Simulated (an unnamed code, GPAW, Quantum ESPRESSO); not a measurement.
# Bands by layer and vacuum level of monolayer T-CdI2, part 7 of 7

Wanted: the bands by layer, the work function or ionisation potential, and valence spectra of monolayer T-CdI2.

unnamed code, Quantum ESPRESSO 7.5 and GPAW 26.7.0; DFT, PBEsol, plane-wave PAW, default files, scalar-relativistic (the session's first sound run).

So far, gap on the k-mesh (eV): step 3 (relaxation, PBEsol) 2.58; step 4 (bands by layer, PBEsol) 2.58; step 5 (with spin–orbit coupling, PBEsol spin-orbit) 2.30; step 6 (Quantum ESPRESSO: self-consistent run) 2.56.

## Step 10: The same cell in GPAW

This step: DFT, PBEsol, PAW datasets of GPAW, plane waves, scalar-relativistic (GPAW 26.7.0).

GPAW, with its own PAW datasets and plane waves, is a further check on the main run's cell.

Contents of run.py:

```python
import json
import numpy as np
from ase import Atoms
from ase.parallel import paropen
from gpaw import GPAW, PW, FermiDirac, Mixer, MixerDif, setup_paths

setup_paths.insert(0, '.')
atoms = Atoms(['I', 'Cd', 'I'],
              cell=[[4.350896, 0.0, 0.0], [-2.175448, 3.767987, 0.0], [0.0, 0.0, 18.422144]],
              scaled_positions=[[0.666667, 0.333333, 0.589006], [0.0, 0.0, 0.499996], [0.333333, 0.666667, 0.410983]],
              pbc=(True, True, True))
params = dict(mode=PW(420),
              xc='PBEsol',
              kpts={'size': (6, 6, 1), 'gamma': True},
              occupations=FermiDirac(0.02),
              nbands=-8,
              maxiter=200,
              txt='gs.txt',
              mixer=Mixer(0.05, 8, 80))
atoms.calc = calc = GPAW(**params)
atoms.get_potential_energy()
ef = calc.get_fermi_level()
nk, ns = len(calc.get_ibz_k_points()), calc.get_number_of_spins()
out = dict(free=atoms.get_potential_energy(force_consistent=True), ef=ef, nel=calc.get_number_of_electrons(), cell=atoms.cell[:], frac=atoms.get_scaled_positions(wrap=False),
           eig=[[calc.get_eigenvalues(k, s) for k in range(nk)] for s in range(ns)], forces=atoms.get_forces(apply_constraint=False))
out['v'] = calc.get_electrostatic_potential().mean(axis=(0, 1))
out['site_potential'] = calc.get_atomic_electrostatic_potentials()
dos = calc.dos(shift_fermi_level=False)
e = ef + np.arange(-30, 12, 0.05)
out['e'], out['dos'] = e - ef, dos.raw_dos(e, width=0.12)
kpts = [[0.333333, 0.333333, 0.0], [0.316667, 0.316667, 0.0], [0.3, 0.3, 0.0], [0.283333, 0.283333, 0.0], ..., [0.35, 0.3, 0.0]]  # list cut here
bands = calc.fixed_density(kpts=kpts, symmetry='off', txt='bands.txt', convergence={'bands': -2})
out['band_e'] = [[bands.get_eigenvalues(k, s) for k in range(len(kpts))] for s in range(ns)]
bands.write('bands.gpw', mode='all')
with paropen('out.json', 'w') as f:
    json.dump(out, f, default=lambda a: a.tolist())
```

Started as:

```
$ gpaw-setup -f PBEsol I > setup.log
$ gpaw-setup -f PBEsol Cd > setup.log
$ OMP_NUM_THREADS=1 mpirun -n 4 gpaw python run.py > run.log
```

Numbers of over 12 decimals in the logs are rounded to 6 here.

Log:

```text
__  _  _
 | _ |_)|_||  |
 |__||  | ||/\| - 26.7.0

units:  Angstrom and eV
cores:  4
OpenMP: True

Versions:

Paths:

Git-hashes:

OMP_NUM_THREADS: 1

Environment variables:
  GPAW_CPUPY:          False
  GPAW_DEBUG:          False
  GPAW_MPI_BACKEND:    cgpaw
  GPAW_MPI_OPTIONS:    None
  GPAW_NO_C_EXTENSION: False
  GPAW_NO_GPU_MPI:     False
  GPAW_TRACE:          False
  GPAW_USE_GPUS:       False

Input parameters:
  mode=PW(ecut=420.0),
  kpts=MonkhorstPack(size=(6, 6, 1), gamma=True),
  maxiter=200,
  mixer=Pulay(name='pulay', nmaxold=8, beta=0.05, weight=80, sigma=0.015, g_ss=None),
  nbands=-8,
  occupations=Occupations(name='fermi-dirac', width=0.02, fixmagmom=False),
  xc=XC(name='PBEsol')

Diagonalizing LCAO Hamiltonian
Converting LCAO to pw mode

             I

       Cd
         I

Atoms  # Å, Bohr magnetons
|   | symbol |         x |        y |         z |    initial magnetic moments |
|---|--------|-----------|----------|-----------|-----------------------------|
| 0 |      I |  2.175450 | 1.255994 | 10.850753 | ( 0.0000,  0.0000,  0.0000) |
| 1 |     Cd |  0.000000 | 0.000000 |  9.210998 | ( 0.0000,  0.0000,  0.0000) |
| 2 |      I | -0.000002 | 2.511993 |  7.571188 | ( 0.0000,  0.0000,  0.0000) |

Unit cell  # Å
| periodic |         x |        y |         z |   lengths |     angles |
|----------|-----------|----------|-----------|-----------|------------|
|      yes |  4.350896 | 0.000000 |  0.000000 |  4.350896 |  90.000000 |
|      yes | -2.175448 | 3.767987 |  0.000000 |  4.350896 |  90.000000 |
|      yes |  0.000000 | 0.000000 | 18.422144 | 18.422144 | 119.999996 |

Number of symmetries: 1
Symmetry operations  # r_c * U_cc + t_c -> r_c
|   | kind |            matrix            |
|---|------|------------------------------|
| 0 |  E   |  1, 0, 0,  0, 1, 0,  0, 0, 1 |

BZ-sampling:
  Number of BZ points: 36
  Number of IBZ points: 20

  Monkhorst-Pack size: [6, 6, 1]
  Monkhorst-Pack shift: [0.083333, 0.083333, 0.0]

K-points  # in reciprocal-cell coordinates
|     |                                coordinates |     weight |
|-----|--------------------------------------------|------------|
|   0 | (  0.00000000,   0.00000000,   0.00000000) | 0.02777778 |
|   1 | (  0.00000000,   0.16666667,   0.00000000) | 0.05555556 |
|   2 | (  0.00000000,   0.33333333,   0.00000000) | 0.05555556 |
|   3 | (  0.00000000,   0.50000000,   0.00000000) | 0.02777778 |
|   4 | (  0.16666667,  -0.33333333,   0.00000000) | 0.05555556 |
|   5 | (  0.16666667,  -0.16666667,   0.00000000) | 0.05555556 |
|   6 | (  0.16666667,   0.00000000,   0.00000000) | 0.05555556 |
|   7 | (  0.16666667,   0.16666667,   0.00000000) | 0.05555556 |
|   8 | (  0.16666667,   0.33333333,   0.00000000) | 0.05555556 |
|   9 | (  0.16666667,   0.50000000,   0.00000000) | 0.05555556 |
| ... |                                            |            |
|  19 | (  0.50000000,   0.50000000,   0.00000000) | 0.02777778 |

Plane wave coefficients: 5935
Cutoff: 420.0 eV

Spin-components: 1 (collinear spins)
Bands:           21
Projectors:      16
Spin-degeneracy: 2
Datatype:        complex128

  Storage: CPU
  Wave functions: 39_883_200 bytes (9_970_800 per core)
  Projectors: 43_681_600 bytes (10_920_400 per core)

Parallelization:
  kpt:    4
  domain: 1
  band:   1

Density:
  Valence electrons: 26.0
  Components: 1
  Grid points: [21 21 90]
  Charge: 0.0  # |e|

Potential:
  Grid points: [21 21 90]

species:
  I:
    name:    Iodine
    Z:       53.0
    valence: 7
    core:    46
    charge:  0.0  # [|e|]
    compensation charges:
      type: gauss
      rc: 0.37  # [Å]
      lmax: 2
    cutoffs:
      filter: 2.06  # [Å]
      core: 2.90  # [Å]
    projectors
    | kind |    occ | energy [eV] | rcut [Å] |
    |------|--------|-------------|----------|
    |   5s |  2.000 |     -17.423 |    1.164 |
    |   5p |  5.000 |      -7.100 |    1.164 |
    |    s |        |       9.788 |    1.164 |
    |    p |        |      20.112 |    1.164 |
    |    d |        |       0.000 |    1.164 |

    Using partial waves for I as LCAO basis

  Cd:
    name:    Cadmium
    Z:       48.0
    valence: 12
    core:    36
    charge:  0.0  # [|e|]
    compensation charges:
      type: gauss
      rc: 0.38  # [Å]
      lmax: 2
    cutoffs:
      filter: 2.12  # [Å]
      core: 2.62  # [Å]
    projectors
    | kind |    occ | energy [eV] | rcut [Å] |
    |------|--------|-------------|----------|
    |   5s |  2.000 |      -5.696 |    1.191 |
    |   5p |  0.000 |      -1.145 |    1.228 |
    |   4d | 10.000 |     -11.735 |    1.164 |
    |    s |        |      21.516 |    1.191 |
    |    p |        |      26.066 |    1.228 |
    |    d |        |      15.476 |    1.164 |

    Using partial waves for Cd as LCAO basis

Reference energy: -539022.310916  # eV

eigensolver:
  PPCG
  Converge bands: occupied
  niter=2

density mixing:
  Pulay-Mixer
  Linear mixing parameters: 0.05
  Old densities: 8
  Fourier metric: weight=80, sigma=0.015

occupation numbers:
  Fermi-Dirac:
    width: 0.0200  # eV

poisson solver:
  ecut: 3360.0  # eV

xc functional:
  name: PBEsol with 2 nearest neighbor stencil

convergence criteria:
- Maximum [total energy] change in last 3 cyles: 0.0005 eV / valence electron
- Maximum integral of absolute [dens]ity change: 0.0001 electrons / valence electron
- Maximum integral of absolute [eigenst]ate change: 4e-08 eV^2 / valence electron
maximum number of iterations: 200

SCF iterations
|iter     |      energy | eigst |  dens |
|---------|-------------|-------|-------|
|iter:   1|   -6.738269 | -0.89 |       |
|iter:   2|   -6.661369 | -2.60 | -1.34 |
|iter:   3|   -6.429299 | -1.79 | -1.38 |
|iter:   4|   -6.413314 | -3.49 | -1.57 |
|iter:   5|   -6.403658 | -3.43 | -1.70 |
|iter:   6|   -6.401381c| -4.19 | -2.10 |
|iter:   7|   -6.401236c| -4.95 | -2.71 |
|iter:   8|   -6.401165c| -5.26 | -2.85 |
|iter:   9|   -6.401158c| -6.23 | -3.30 |
|iter:  10|   -6.401155c| -6.63 | -3.52 |
|iter:  11|   -6.401154c| -7.51c| -4.12c|

Converged in 11 steps
Energy contributions relative to reference atoms: (reference = -539022.310916)

Energy contributions:
  Kinetic:          18.138620
  Coulomb:         -16.569360
  Zero:              0.113320
  External:          0.000000
  Xc:               -8.083734
  Entropy:          -0.000000
  Spinorbit:         0.000000
  ----------------------------
  Free energy:      -6.401154
  Extrapolated:     -6.401154

dipole moment: (-7.136555, -12.360884, 0.000149)  # |e|*Ang

Fermi level: -1.460
Eigenvalues  # (at kpt = [0.000, 0.000, 0.000])
| band index |      eig [eV] | occ [0-2] |
|------------|---------------|-----------|
|          0 |       -15.077 |     2.000 |
|        ... |               |           |
|          5 |       -10.390 |     2.000 |
|          6 |       -10.390 |     2.000 |
|          7 |        -6.285 |     2.000 |
|          8 |        -3.814 |     2.000 |
|          9 |        -3.599 |     2.000 |
|         10 |        -3.599 |     2.000 |
|         11 |        -3.311 |     2.000 |
|         12 |        -3.311 |     2.000 |
|         13 |        -0.472 |     0.000 |
|         14 |         1.084 |     0.000 |
|         15 |         2.843 |     0.000 |
|         16 |         2.843 |     0.000 |
|         17 |         2.843 |     0.000 |
|         18 |         2.951 |     0.000 |
|         19 |         3.909 |     0.000 |
|         20 |         5.054 |     0.000 |

Gap: 2.581 eV
Transition (v -> c):
  (s=0, k=5, n=12, [0.17, -0.17, 0.00]) -> (s=0, k=16, n=13, [0.50, 0.00, 0.00])
Direct/indirect transitions are different
Direct gap: 2.696 eV
Transition at: (s=0, k=16, n=12, [0.50, 0.00, 0.00])

Forces  # eV/Ang
|        x |        y |        z |
|----------|----------|----------|
|  0.00000 |  0.00000 |  0.02263 |  # I    0
| -0.00000 | -0.00000 | -0.00022 |  # Cd   1
|  0.00000 | -0.00000 | -0.02279 |  # I    2

```

This step gave:

```yaml
free_energy: -6.401 eV
fermi_energy: -1.460 eV
gap_on_the_k_mesh: 2.581 eV
ionisation_potential_upper_face: 6.503 eV
upper_vacuum_level_less_the_lowest_empty_level_kohn_sham_affinity: 3.922 eV
ionisation_potential_lower_face: 6.503 eV
```

A(k,E), total over k along the path and E. Zero: valence-band maximum.

Ten even steps from '_' (0.02 eV⁻¹) to '@' (4.18 eV⁻¹), each cell a mean:
```
::::----==++++==--==**@@@@@@##++====::::............----::::
________....::==++----::..::::--::....::::......::::..______
________________..::::..__..::--::::::....::::::..__________
____________________..::::::....____________________________
______________..____________________________________________
::::::::::::::::::::::......::::::::::..____________..::::::
____________________..::::::..________..::::::::::::..______
____________________________________________________________
____________________________________________________________
____________________________________________________________
__________________....................______________________
------------====++**##%%@@@@##++====================--------
--------==++++++++##%%##**##%%%%##**==--::::::::::::--------
....::----::::==++--..........--====++++++++++++==----::....
====------====--..______________..::::::..::::::::--========
++++====--::..______________________..::::::......::::==++++
................::::::::::::::::::..........::::::::........
::::::::::::::........______........::::::::::::::::::::::::
......____________________________________..................
____________________________________________________________
____________________________________________________________
____________________________________________________________
```
Columns: k along the path (Å⁻¹) from 0 to 2.28; rows upwards: E (eV) from -5.89 to 6.28.

Peaks of A(k,E) at the labelled points: for each region the eleven nearest the zero at most, each over 6 % of that point's highest, and the highest may be left out; weight and spread sum the levels within three half widths or 0.3 eV, so near peaks share levels. Peaks of the spectral function, the first 40 of 49 rows:

```
point  weight on  E (eV)  A (1/eV)  weight near the peak  rms spread of levels (eV)
    K      total   -3.65     1.686                     1                          0
    K      total   -2.21     3.559                     3                      0.194
    K      total   -1.85     2.329                     3                      0.194
    K      total   -0.39     3.259                     2                          0
    K      total    3.31     1.626                     1                          0
    K        top   -3.65     0.396                  0.23                          0
    K        top   -2.21     1.092                 0.979                        0.2
    K        top   -1.85     0.822                 0.979                        0.2
    K        top   -0.39     1.102                 0.677                          0
    K        top    3.31     0.436                 0.267                          0
    K     middle   -3.65     0.418                 0.254                          0
    K     middle   -2.23     0.595                 0.391                      0.112
    K     middle   -0.39     0.339                 0.206                          0
    K     middle    3.31     0.463                 0.287                          0
    Γ      total   -3.01     1.639                     1                          0
    Γ      total   -0.31     4.982                     5                      0.193
    Γ      total   -0.09     4.595                     5                      0.193
    Γ      total    2.79     1.674                     1                          0
    Γ      total    4.35     1.712                     1                          0
    Γ      total    6.13     6.091                     4                      0.047
    Γ        top   -3.01     0.426                 0.257                          0
    Γ        top   -0.31     1.807                 1.805                      0.188
    Γ        top   -0.09     1.717                 1.805                      0.188
    Γ        top    2.79     0.399                 0.235                          0
    Γ        top    4.35      0.51                 0.302                          0
    Γ        top    6.15     1.379                 0.917                      0.052
    Γ     middle   -3.01     0.438                 0.273                          0
    Γ     middle   -0.37     0.336                 0.339                      0.204
    Γ     middle    2.79     0.368                 0.225                          0
    Γ     middle    4.35     0.199                 0.111                          0
    Γ     middle    6.11     1.216                  0.77                      0.023
    M      total   -3.71     1.689                     1                          0
    M      total   -2.71     1.744                     1                          0
    M      total   -1.33     3.085                     2                      0.058
    M      total   -0.19     2.921                     2                      0.074
    M      total    2.57     1.639                     1                          0
    M      total    5.17     1.688                     1                          0
    M        top   -3.71     0.424                 0.247                          0
    M        top   -2.71     0.553                  0.32                          0
    M        top   -1.33     0.984                 0.637                      0.058
```

From the valence-band maximum. The planar mean, electrostatic potential by z:

z (Å), planar mean, electrostatic potential (eV) and a bar from the least value:
```
        0        6.5 ##############################
        1        6.5 ##############################
        2        6.5 ##############################
        3        6.5 ##############################
        4        6.5 ##############################
        5        6.5 ##############################
        6        6.0 #############################
        7       -1.5 ################
        8       -5.7 ########
        9       -6.0 ########
       10       -1.1 ################
       11      -10.2 
       12        4.9 ###########################
       13        6.4 ##############################
       14        6.5 ##############################
       15        6.5 ##############################
       16        6.5 ##############################
       17        6.5 ##############################
       18        6.5 ##############################
```

The DOS has structure finer than the step of the table below, so its rows give means over 1 eV, whole bins alone (the curve runs from -13.1 to 6.81 eV). Peaks (eV: height): -11.2: 12.0, -7.1: 30.5, -1.3: 7.35, -0.2: 7.52, 5.9: 5.71, 6.4: 8.61.

DOS against E, zero at the valence-band maximum; means over each step:

```
E (eV)  DOS (states/eV/cell)
   -12                 0.645
   -11                  3.36
   -10                     0
    -9                     0
    -8                0.0294
    -7                  9.97
    -6                     0
    -5                     0
    -4                 0.903
    -3                  1.51
    -2                  2.42
    -1                  3.48
     0                  3.68
     1                     0
     2                0.0369
     3                  1.92
     4                0.0962
     5                 0.837
     6                  3.51
```

Levels are drawn here with a half width of 0.2 eV, so heights of A(k,E) don't compare between steps with other widths.

## Step 11: Cross-check between programs

Each program ran the same cell and functional with its own potentials and basis. Levels are from each run's zero of energy.

```
                             quantity  unnamed    QE   GPAW
ionisation potential, upper face (eV)    6.50   6.50   6.50
                      level at K (eV)   -2.22  -2.23  -2.22
                      level at K (eV)   -1.80  -1.82  -1.81
                      level at K (eV)   -0.38  -0.38  -0.38
                      level at K (eV)    3.31   3.30   3.32
                      level at Γ (eV)   -0.54  -0.55  -0.54
                      level at Γ (eV)   -0.32  -0.33  -0.33
                      level at Γ (eV)   -0.04  -0.04  -0.04
                      level at Γ (eV)    2.80   2.78   2.80
                      level at M (eV)   -1.38  -1.39  -1.39
                      level at M (eV)   -1.27  -1.28  -1.27
                      level at M (eV)   -0.27  -0.27  -0.26
                      level at M (eV)   -0.12  -0.12  -0.12
```

## Step 12: Summary of results

| Item | Value |
| --- | --- |
| ionisation potential | 6.50 eV |
| electron affinity (Kohn–Sham) | 3.92 eV |

In words: The valence top of monolayer T-CdI2 lies 6.50 eV below the vacuum and the lowest empty level 3.92 eV without spin–orbit coupling (6.19 and 3.89 eV with it). The gap on the path is indirect, from a point between Γ and M to M; with spin–orbit coupling it is indirect, from Γ to M, 2.30 eV. The scalar-relativistic gap is 0.21 eV wider than in the crystal as given, the usual direction, since the bands that disperse along the stacking narrow in few sheets; relaxation of the sheet may add to it. At 21.2 eV the valence spectrum has its highest listed peaks within 9.75 eV at 0.3 eV (I 5p), 1.3 eV (I 5p), 1.8 eV (I 5p), 2.4 eV (I 5p) and 7.2 eV (Cd 4d). At 1486.7 eV the valence spectrum has its highest listed peaks within 13 eV at 0.3 eV (I 5p) and 7.2 eV (Cd 4d). The shell named is the one with most of the intensity, cross sections included, not always the one with most states there. In the main run, from 1486.7 eV towards hard X-rays the I 5s share grows by 18 points, as its cross section falls more slowly with photon energy than those of the shells it gains on. With spin-orbit coupling on, the ionisation potential moves from 6.50 to 6.19 eV. The plane-wave programs agree on the ionisation potential, upper face to 0.01 eV. Over the 12 levels in this table, those of QE differ from the unnamed code's by 0.009 eV on average and 0.020 eV at most, matching each to the nearest level within 0.3 eV. Over the 12 levels in this table, those of GPAW differ from the unnamed code's by 0.005 eV on average and 0.011 eV at most, matching each to the nearest level within 0.3 eV. The structure comes from a computed Materials Project entry, not from a measurement. The in-plane lattice is the parent's, not this functional's own, and band edges are sensitive to such strain. Semilocal functionals put filled localised shells such as Cd 4d too near the top of the filled states. The affinity uses the Kohn–Sham gap, which is too small, so the true affinity is lower and the true ionisation potential usually higher.

[Logs are printed without paths, hosts, clocks, repeated set-up lines and the standing remarks that a program may print on its own settings, such as how far it seeks lower states.]

[Hosts, paths, dates, database ids (printed as entryN), source tags and the programs' standing remarks are cut or masked in the printed files.]

[Maps of the electrostatic potential energy from the unnamed code leave out the sawtooth potential of an applied field or a dipole correction, so their vacuum need not be flat; work functions include it.]
